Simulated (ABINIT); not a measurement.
Related calculations, starting from WO3 (P6/mmm).

```cif
data_structure
_symmetry_space_group_name_H-M 'P 1'
_symmetry_Int_Tables_number 1
_cell_length_a 7.2980
_cell_length_b 7.2980
_cell_length_c 3.8990
_cell_angle_alpha 90.000
_cell_angle_beta 90.000
_cell_angle_gamma 120.000
_cell_volume 179.84
loop_
_atom_site_label
_atom_site_type_symbol
_atom_site_fract_x
_atom_site_fract_y
_atom_site_fract_z
_atom_site_occupancy
W1 W 0.50000 0.00000 0.00000 1
W2 W 0.50000 0.50000 0.00000 1
W3 W 0.00000 0.50000 0.00000 1
O4 O 0.50000 0.00000 0.50000 1
O5 O 0.50000 0.50000 0.50000 1
O6 O 0.00000 0.50000 0.50000 1
O7 O 0.21200 0.42400 0.00000 1
O8 O 0.78800 0.21200 0.00000 1
O9 O 0.57600 0.78800 0.00000 1
O10 O 0.78800 0.57600 0.00000 1
O11 O 0.21200 0.78800 0.00000 1
O12 O 0.42400 0.21200 0.00000 1
```

The cell and positions come from the Crystallography Open Database and are kept as given unless a step says otherwise. Spin-orbit coupling is left out unless a run names it.

G0W0 on PBEsol (3×3×4 mesh, Godby-Needs plasmon pole), bands and screening cutoff raised together. Program: ABINIT 10.8.3.

```tsv
run	1000 / bands	G0W0 gap (eV)
302 bands, screening to 116.7 eV	3.311	1.377
219 bands, screening to 89.8 eV	4.566	1.455
121 bands, screening to 50.9 eV	8.264	1.784
94 bands, screening to 37.6 eV	10.64	2.071
```

Question: Fit the values against 1000 / bands by a straight line and predict the withheld run, 159 bands, screening to 67.5 eV (1000 / bands = 6.289). How good is the prediction?

Least squares: the means are x = 6.695 and y = 1.672 eV; Σ(x − x̄)(y − ȳ) = 3.209 and Σ(x − x̄)² = 33.99, so the slope is 0.09441.

G0W0: 1.040 +0.0944 x eV, with an r.m.s. residual of 0.027 eV. It predicts 1.633 eV; the run gave 1.599 eV, a miss of −0.034 eV, 5 % of the range of the series. The prediction is good.

With all rows in place the slope between neighbours lies between +0.06215 and +0.1209, so the series is no line and its intercept is not to be trusted; the two rows nearest to it give 1.171 eV.

Limits: not at the basis limit; no spin-orbit coupling; coarse k mesh.

Measured cost of this study's runs, whether or not they are used above (ABINIT, PBEsol, WO3, 12 atoms, k-mesh 3×3×4, cutoff 36 Ha), all on 4 MPI ranks of Arm Neoverse V1, shared host:

| run | bands | screening cutoff | frequencies | wall time |
| --- | --- | --- | --- | --- |
| SCF | – | – | – | 3.2 min |
| states at fixed density | 456 | – | – | 29 min |
| screening | 94 | 1.4 Ha | plasmon pole | 2.6 min |
| G0W0 self-energy | 94 | 1.4 Ha | plasmon pole | 8.9 s |
| screening | 121 | 1.9 Ha | plasmon pole | 4 min |
| G0W0 self-energy | 121 | 1.9 Ha | plasmon pole | 11 s |
| screening | 159 | 2.5 Ha | plasmon pole | 6.6 min |
| G0W0 self-energy | 159 | 2.5 Ha | plasmon pole | 17 s |
| screening | 219 | 3.3 Ha | plasmon pole | 11 min |
| G0W0 self-energy | 219 | 3.3 Ha | plasmon pole | 37 s |
| screening | 302 | 4.3 Ha | plasmon pole | 22 min |
| G0W0 self-energy | 302 | 4.3 Ha | plasmon pole | 95 s |

Each time is that of one step. Some steps read the files of earlier runs, which need not all be listed here.

[Paths, hosts, dates, memory and timing lines, banners, echoed tables and standing remarks are left out of the program output.]

[Logs are printed without paths, hosts, clocks, repeated set-up lines and the standing remarks that a program may print on its own settings, such as how far it seeks lower states.]

[Runs of the session that timed out or met a known fault of the program may be left out.]

[Hosts, paths, dates, database ids (printed as entryN), source tags and the programs' standing remarks are cut or masked in the printed files.]

[G0W0 gaps are taken among the corrected bands and points alone; a level outside them can change the order at an edge.]

[Where the unnamed code stands beside ABINIT at settings called matched, ABINIT's density can come from a denser mesh and the files from another edition; pairs whose starting gaps differed by over 0.03 eV were left out, so agreement reads better than it is.]
